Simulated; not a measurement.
## MgO (Periclase): lattice thermal conductivity against temperature, fitted and tested on a withheld row

The database entry behind the starting cell differs from later determinations by our own check (about 0.1 % long), so it need not match the best structure at ambient conditions.

System: MgO (Periclase), 1 Mg and 1 O in the cell, space group Fm-3m. Cell as run: a = 2.942, b = 2.942, c = 2.942 Å, angles 60.0, 60.0, 60.0°, 2 atoms. From the study “Phonon transport in MgO (Periclase, Fm-3m)”.

Method: DFT LDA, scalar-relativistic, plane waves, PAW; PAW set soft_1. Settings shared by all rows: cutoff 420 eV, 8×8×8 k-mesh, fixed occupations, search for lower states off, third order supercell 4×4×4, pair cutoff 5.246 Å, distances inside cutoff 6, atoms in the supercell 128, q-mesh of the transport sums 25×25×25, isotopes natural, dipole term asked on, 4×4×4 supercell, PAW set soft 1. The program's warnings: rigid motions undeclared and third order batch solves more supercells. A measured thermal conductivity near room temperature is 60 W/m/K (arXiv:1611.05714); the calculated 62.7 W/m/K differs by +4 %. Part of this agreement may be a cancellation, since four-phonon scattering and the shift of frequencies with temperature are both left out, and a relaxation-time value usually lies below the full solution. The conductivities include the coherence part between close branches; the shares for grains, isotopes, branches and paths are of the relaxation-time populations alone. Cubic couplings among atoms farther apart than the pair cutoff are dropped, and neither the cutoff nor the q-mesh was shown to be converged here.

Results; the value marked ? is withheld:

| temperature (K) | lattice thermal conductivity (W/m/K) |
| --- | --- |
| 100 | 286.9 |
| 150 | 133.2 |
| 200 | 93.0 |
| 300 | 62.7 |
| 400 | 48.4 |
| 500 | 39.7 |
| 600 | 33.8 |
| 800 | ? |

**Question.** Fit the rows given and predict the lattice thermal conductivity at temperature = 800 K.

**Law.** When phonons scatter mainly on other phonons, their number grows with T and κ falls roughly as 1/T at high temperature, a straight line of ln κ against ln T. Only rows from 300 K up are used. In symbols, ln κ = c0 + c1 ln T, with lattice thermal conductivity in W/m/K.

**Fit.** Least squares on 4 rows: the means are 6.0767 for ln T and 3.80495 for ln κ; the sums about the means are Sxx = 0.267858 and Sxy = -0.238814. So c1 = Sxy/Sxx = -0.89157 and c0 = 3.80495 − c1 × 6.0767 = 9.2227.

| temperature (K) | ln T | ln κ | computed | fit | computed − fit |
| --- | --- | --- | --- | --- | --- |
| 300 | 5.7038 | 4.1384 | 62.7 | 62.64 | 0.06 |
| 400 | 5.9915 | 3.8795 | 48.4 | 48.47 | -0.07 |
| 500 | 6.2146 | 3.6814 | 39.7 | 39.72 | -0.02 |
| 600 | 6.3969 | 3.5205 | 33.8 | 33.76 | 0.04 |

The exponent is c1 = -0.892, against −1 for the simple law.

**Prediction.** At temperature = 800 K, ln T = 6.6846, the fit gives ln κ = 3.2629, so the law predicts 26.13 W/m/K. The computed value is 26.0 W/m/K, 0.13 below the prediction (0.5 % of it). The row lies beyond the fitted rows, so this is an extrapolation.

Run time: 4.1 min on 1 × NVIDIA GB200 (shared by up to 2 runs) with 18 threads of Arm Neoverse V2, shared host (finite-displacement phonons and thermal conductivity, LDA, MgO, 2 atoms in the unit cell, k-mesh 8×8×8, cutoff 420 eV, supercell 4×4×4, third-order supercell 4×4×4, dense mesh 25×25×25).

[Hosts, paths, dates, database ids (printed as entryN), source tags and the programs' standing remarks are cut or masked in the printed files.]

[A step with changed settings may run another functional than the one named; its input shows which.]
